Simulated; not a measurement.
# V_Ga-H in GaN (P6_3mc), charge 0, part 2 of 2

Wanted: the geometry of V_Ga-H at charge 0 in GaN (P6_3mc), and the states that it brings. We take a cell of 72 host atoms with 1 Ga taken out and 1 H put in.

Plane-wave PAW DFT, r2SCAN; relaxation and single points of a defect supercell.

So far. Step 2 (Geometry, r2SCAN): Neighbours of the added atoms: H72: N42 1.03, Ga41 2.46, Ga40 2.46 Å.

## Step 3: Levels and charges at this geometry

Level of this step: plane-wave PAW DFT, r2SCAN; single point of a neutral defect supercell on the structure relaxed with r2SCAN; PAW set soft_1.

Defect states can disperse in a cell of this size, so the energy is taken again at a 2×2×2 shifted mesh, on the relaxed structure. This run also reports how far each state near the gap is spread.

The sampling is now a 2×2×2 shifted mesh.

q0.point/input.yaml reads:

```yaml
crystal:
  checkpoint: "../q0.relax.run"
  host: checkpoint
basis:
  ecutwfc: 500
  xc_grid: 2
hamiltonian:
  xc: r2scan
  pseudopotentials: { kind: paw, paw: { folder: soft_1 } }
kpoints:
  mp_grid: { grid: [2, 2, 2], shift: [0.5, 0.5, 0.5] }
scf:
  occupations: { method: fermi_dirac, width: 0.01 }
  max_iter: 80
output:
  forces: true
  eigenvalues: true
  charged_corrections:
    epsilon: [5.83, 5.83, 6.02]
    static_epsilon: [10.1, 10.1, 11.19]
    defect_position: [0.444444, 0.555556, 0.499553]
  eigenstates: { localisation: true }
  populations: true
  band_densities: [{ bands: [v1, v1] }, { bands: [c1, c1] }]
  write_density: true
  write_potential: true
  volumetric_format: npy
checkpoint:
  read: "../q0.relax.run"
  write: "../q0.point.run"
  compress: false
  write_wavefunctions: false
  write_every: 100000
```

Started as:

```console
> dft run input.yaml --threads 4 --pin off --max-ram 15073MiB --backend cpu --events-out ev --progress --plain --runs-dir out
```

Numbers of over 12 decimals in the logs are rounded to 6 here.

The log of the run:

```text
[...]
crystal.checkpoint: the structure is that of <dir>, a `relax` run, at its step 6: its result, under r2scan at a charge of 0 e; 72 atoms read, 0 with a starting moment; crystal.structure_sha256 for this input is
[...]
Crystal: 72 atoms, lattice volume = 818.845 Å³
Basis set: ecut = 500 eV, 20899 PW (Γ), exchange–correlation on 144×144×160 points (8 copies of the dense FFT grid, shifted against one another)
Bands: 390, of which v1, the nominal top of the filled ones, is band 318 counted from 1 (317 counted from 0)
Symmetry: 1 space group operations
[...]
k-points: 4 of 8 (time reversal used)
[...]
Stability of the state it starts from, as read at its close in the unpolarized treatment: not read negative (Ritz values of 1 − χ₀K, real part plus size of imaginary part, from 1.2 to 1.3, by its mixing steps under no symmetry)
[...]
SCF iter  11: F=-146570.140095 eV  HF=-146570.140095 eV  |F-HF|=1.46e-8  |Δ(HF+E_count)|=   4.46e-8  Δρ=2.17e-6  dr2=3.98e-8  dr2_τ=2.82e-9  ethr=1.57e-11  ⟨swp⟩=6.0  Hψ=9368  notcnv=0
SCF 1 converged in 11 iterations: F = -146570.140095 eV  dr2 = 3.98e-8
[...]
SCF converged after 11 iterations
Free energy (F): -146570.140095 eV
[...]
Internal energy: -146570.139979 eV  (E = F + TS)
E sigma→0 (E₀):  -146570.140037 eV
Entropy (-TS):   -0.000116 eV (-0.002 meV/atom)
Fermi energy:    9.206452 eV
[...]
--- Forces (eV/Å), atoms counted from 1 ---
  atom   1  Ga     0.02665884     0.00552281     0.01543263
  atom   2  Ga     0.03693442    -0.02581604     0.02651561
  [... 7 atoms left out ...]
  atom  10  Ga    -0.00625274    -0.05175912    -0.02191556
  atom  11  N     -0.02533146     0.03396212     0.02323678
  [... 1 atom left out ...]
  atom  13  Ga     0.07008208     0.04724892     0.00569124
  [... 20 atoms left out ...]
  atom  34  N      0.04887308    -0.06281556    -0.06043037
  [... 1 atom left out ...]
  atom  36  Ga     0.00631797     0.01118008    -0.00673078
  [... 2 atoms left out ...]
  atom  39  N     -0.06909640     0.01278551     0.03401872
  [... 2 atoms left out ...]
  atom  42  N     -0.02504277    -0.05427505     0.00539601
  [... 1 atom left out ...]
  atom  44  Ga    -0.01309850    -0.04152323     0.01095585
  [... 12 atoms left out ...]
  atom  57  Ga    -0.00634290    -0.05272895    -0.01776201
  [... 14 atoms left out ...]
  atom  72  H      0.03371499     0.05115264    -0.00735089
  max |Σ_I F_I| component: 4.02e-3 eV/Å
--- Band table (eV) ---
[...]
[... further k-points left out ...]
--- Löwdin populations: 72 sites ---
  site symbol       q [e]
     0     Ga     12.1498
     1     Ga     12.1451
  [... 7 atoms left out ...]
     9     Ga     12.1524
    10      N      5.7152
  [... 1 atom left out ...]
    12     Ga     12.1476
  [... 20 atoms left out ...]
    33      N      5.7088
  [... 1 atom left out ...]
    35     Ga     12.1477
  [... 2 atoms left out ...]
    38      N      5.7359
  [... 2 atoms left out ...]
    41      N      5.7754
  [... 1 atom left out ...]
    43     Ga     12.1559
  [... 12 atoms left out ...]
    56     Ga     12.1527
  [... 14 atoms left out ...]
    71      H      0.6838
  spilling = 0.001811 (of n_electrons = 636.000000)
--- Band densities, each state counted as filled ---
  window                                       electrons  max residual (eV)  cut levels
  bands: [v1, v1]                               2.000000             2.3e-9           0
  bands: [c1, c1]                               2.000000             1.2e-5           0
```

Wall time 3 min (4 threads of Arm Neoverse V2, shared host); peak memory 7.1 GiB; 12 min of CPU time.

Reading the cycles: dr2 is the Hartree energy of the density residual (eV), the measure of convergence; HF is the Harris–Foulkes estimate of the energy, which meets the free energy F at convergence.

Under r2SCAN at a 2×2×2 shifted mesh the largest force component on this structure is 0.11 eV/Å, so it isn't at rest in these settings.

From eigenstates.tsv, first k-point; energies on the run's zero. The participation number counts the atoms that a state is spread over, of 72; bands count from 0.

| spin | band | energy (eV) | occupation | participation | largest share on | share |
| --- | --- | --- | --- | --- | --- | --- |
| both | 312 | 8.519 | 2.00 | 40.5 | N3 | 0.04 |
| both | 313 | 8.544 | 2.00 | 45.1 | N63 | 0.04 |
| both | 314 | 8.603 | 2.00 | 35.6 | N34 | 0.08 |
| both | 315 | 8.750 | 2.00 | 40.5 | N34 | 0.07 |
| both | 316 | 8.795 | 2.00 | 38.5 | N11 | 0.09 |
| both | 317 | 9.105 | 2.00 | 8.1 | N39 | 0.28 |
| both | 318 | 9.284 | 0.00 | 7.8 | N34 | 0.25 |
| both | 319 | 13.077 | 0.00 | 68.5 | N24 | 0.02 |
| both | 320 | 13.841 | 0.00 | 60.4 | N62 | 0.03 |
| both | 321 | 13.904 | 0.00 | 59.5 | N35 | 0.04 |
| both | 322 | 14.151 | 0.00 | 63.1 | Ga52 | 0.03 |

Under r2SCAN at the first k-point of a 2×2×2 shifted mesh, the highest filled state is spread over 8 of 72 atoms, and the lowest empty one, 0.18 eV above it, is spread over 8 of 72 atoms.

Löwdin populations of the atoms near the centre, and their excess over far atoms of the same element, which can also hold differences between inequivalent host sites (the log counts sites from 0):

| atom | distance from the centre (Å) | electrons | excess |
| --- | --- | --- | --- |
| H72 | 0.97 | 0.684 | - |
| N42 | 2.00 | 5.775 | -0.038 |
| N39 | 2.09 | 5.736 | -0.078 |
| N34 | 2.11 | 5.709 | -0.105 |
| N11 | 2.14 | 5.715 | -0.098 |
| Ga13 | 3.15 | 12.148 | -0.001 |
| Ga36 | 3.16 | 12.148 | 0.000 |
| Ga44 | 3.16 | 12.156 | 0.008 |

Smooth density of the highest filled band in the bc plane at fractional x = 0.444, through the centre, with atoms of Ga and N and H within 0.45 Å of it.

Ten steps, logarithmic in the rise over the least value, from '0' (0.00 Å⁻³) to '9' (0.49 Å⁻³), each cell a mean:
```
000000100000000000000000000
000000000000000000000000000
000000000000000000000000000
000000000000012221000000000
000000000000235543100000000
000000000001258874100000000
000001210000148962000012110
000012110000259973100012221
000001100001358874200000110
000000000000235543100000000
000000000000112221000000000
000001210011100000000000100
000001100122200000000000000
000000000122200000000000000
000000000011100000000000000
000000000000000000000000000
000000000000000000000000000
000001110000000000000000110
000012321000012220000011221
000013331000013321000013221
000012210000012210000012210
000001100000000000000000000
000000000000000000000000000
000001100000000100000000100
```
Columns run along b (9.5 Å), rows up along c (10.4 Å). Atoms in or near the plane, at fractional coordinates: Ga at (0.22, 0.50), N at (0.22, 0.19), Ga at (0.22, 0.00), N at (0.22, 0.69), N at (0.55, 0.19), Ga at (0.55, 0.00), N at (0.55, 0.70), Ga at (0.89, 0.50), N at (0.89, 0.19), Ga at (0.89, 0.00), N at (0.89, 0.69), H at (0.67, 0.47).

Smooth density of the lowest empty band in the bc plane at fractional x = 0.444, through the centre, with atoms of Ga and N and H within 0.45 Å of it.

Ten steps, logarithmic in the rise over the least value, from '_' (0.00 Å⁻³) to '@' (0.36 Å⁻³), each cell a mean:
```
______________________________________________________
______________________________________________________
______________________________________________________
__________________________..::::::..__________________
________________________..--++++==--..________________
________________________::++##%%##==::________________
__________..::..________..--##@@**--__________....____
__________....__________::++@@@@##--____________..____
__________....________..--++%%%%##==..________________
________________________..--==++==::..________________
____________________....____........__________________
__________----::__..::--::..__________________....____
__......__::::..__::====--::..________________________
__..::..__________::======::..________________________
____....__________..::----::..________________________
______________________....____________________________
______________________________________________________
__________......__________......________________..____
________..::----..________::==--::..__________..::::__
________..------..________::====--..________..::::..__
________..::::..__________..::::::..________..::::____
__________..__________________..______________________
______________________________________________________
____________..__________________________________..____
```
Columns run along b (9.5 Å), rows up along c (10.4 Å). Atoms in or near the plane, at fractional coordinates: Ga at (0.22, 0.50), N at (0.22, 0.19), Ga at (0.22, 0.00), N at (0.22, 0.69), N at (0.55, 0.19), Ga at (0.55, 0.00), N at (0.55, 0.70), Ga at (0.89, 0.50), N at (0.89, 0.19), Ga at (0.89, 0.00), N at (0.89, 0.69), H at (0.67, 0.47).

Electrostatic potential energy in the bc plane at fractional x = 0.444, through the centre, with atoms of Ga and N and H within 0.45 Å of it. With pseudopotentials it is smooth inside the atoms' cores, unlike the true potential.

Ten even steps from '0' (-34 eV) to '9' (37 eV), each cell a mean:
```
566559975566559985566559975
666555555666555555666555555
666665556666665556666665556
666666666666666666666666666
555566666555666666555566666
545565556545554355545565556
555541025555530015555541025
655630015655640025655630015
666653246666664456666653246
666655556666666666666655455
666556765666666666666556765
566569985566666666666569985
566559975566666655566559975
666655555666666666666555555
666665556666666666666665556
666666666666666666666666666
555566666555566666555566666
545565556544565556545565556
555541025555541025545541025
655630015655630015655630015
666653246666653246666653246
666655556666655556666655556
666556755666556755666556755
566569985566569985566569985
```
Columns run along b (9.5 Å; values clipped at the 3rd and 97th percentile), rows up along c (10.4 Å). Atoms in or near the plane, at fractional coordinates: Ga at (0.22, 0.50), N at (0.22, 0.19), Ga at (0.22, 0.00), N at (0.22, 0.69), N at (0.55, 0.19), Ga at (0.55, 0.00), N at (0.55, 0.70), Ga at (0.89, 0.50), N at (0.89, 0.19), Ga at (0.89, 0.00), N at (0.89, 0.69), H at (0.67, 0.47).

## Step 4: Summary of results

```yaml
charge: 0
total_moment: none, the run has no spin polarisation
energy_over_the_lowest_state_of_this_charge_uncorrected: 0.56 eV
energy_gained_in_the_first_finished_relaxation_of_this_state_as_set_up: 2.02 eV, from the start as set up
largest_displacement_from_the_places_given_at_the_start: 0.19 Å
atoms_nearest_to_the_centre: H 0.97, N 2.00, N 2.09, N 2.11, N 2.14, Ga 3.15, Ga 3.16, Ga 3.16, Ga 3.17, Ga 3.17, Ga 3.17, Ga 3.17, Ga 3.17, Ga 3.18 Å
highest_filled_state_at_the_first_k_point: spread over 8 of 72 atoms
lowest_empty_state_at_the_first_k_point: 0.18 eV above it, spread over 8 of 72 atoms
```

In words: At charge 0 the cell relaxes by 2.02 eV from its start (a figure that depends in part on that start) in its first finished relaxation; after the last one (r2SCAN) atoms stand up to 0.19 Å from the places given at the start; at the first k-point the highest filled state is spread over 8 of 72 atoms and the lowest empty one lies 0.18 eV above it. place-levels (r2SCAN) holds charge 0 at 2 μB (lowest) and 0 μB (0.56 eV over the lowest), and puts (+1/0) at 0.04 eV and (0/−1) at 0.80 eV above the valence top, with a gap of 2.35 eV. Another run of this charge, with another spin or start, lies 0.56 eV lower under r2SCAN at a 2×2×2 shifted mesh, so this is not the ground state. The energy fell by 2.025 eV from the randomly displaced start; against the sites as typed, N11 ends farthest off, by 0.19 Å, once the mean shift is taken out. Keep in mind: r2SCAN makes the gap too small and tends to spread out bound carriers; force components of up to 0.11 eV/Å remain in a run at the final settings.

[Logs are printed without paths, hosts, clocks, repeated set-up lines and the standing remarks that a program may print on its own settings, such as how far it seeks lower states.]

[Hosts, paths, dates, database ids (printed as entryN), source tags and the programs' standing remarks are cut or masked in the printed files.]

[A defect's name tells the site on which it was built; relaxed atoms can leave that site.]

[For some hosts the program warned that the k-mesh of the response run may be too coarse for force constants and the static dielectric constant; such warnings are not shown here.]
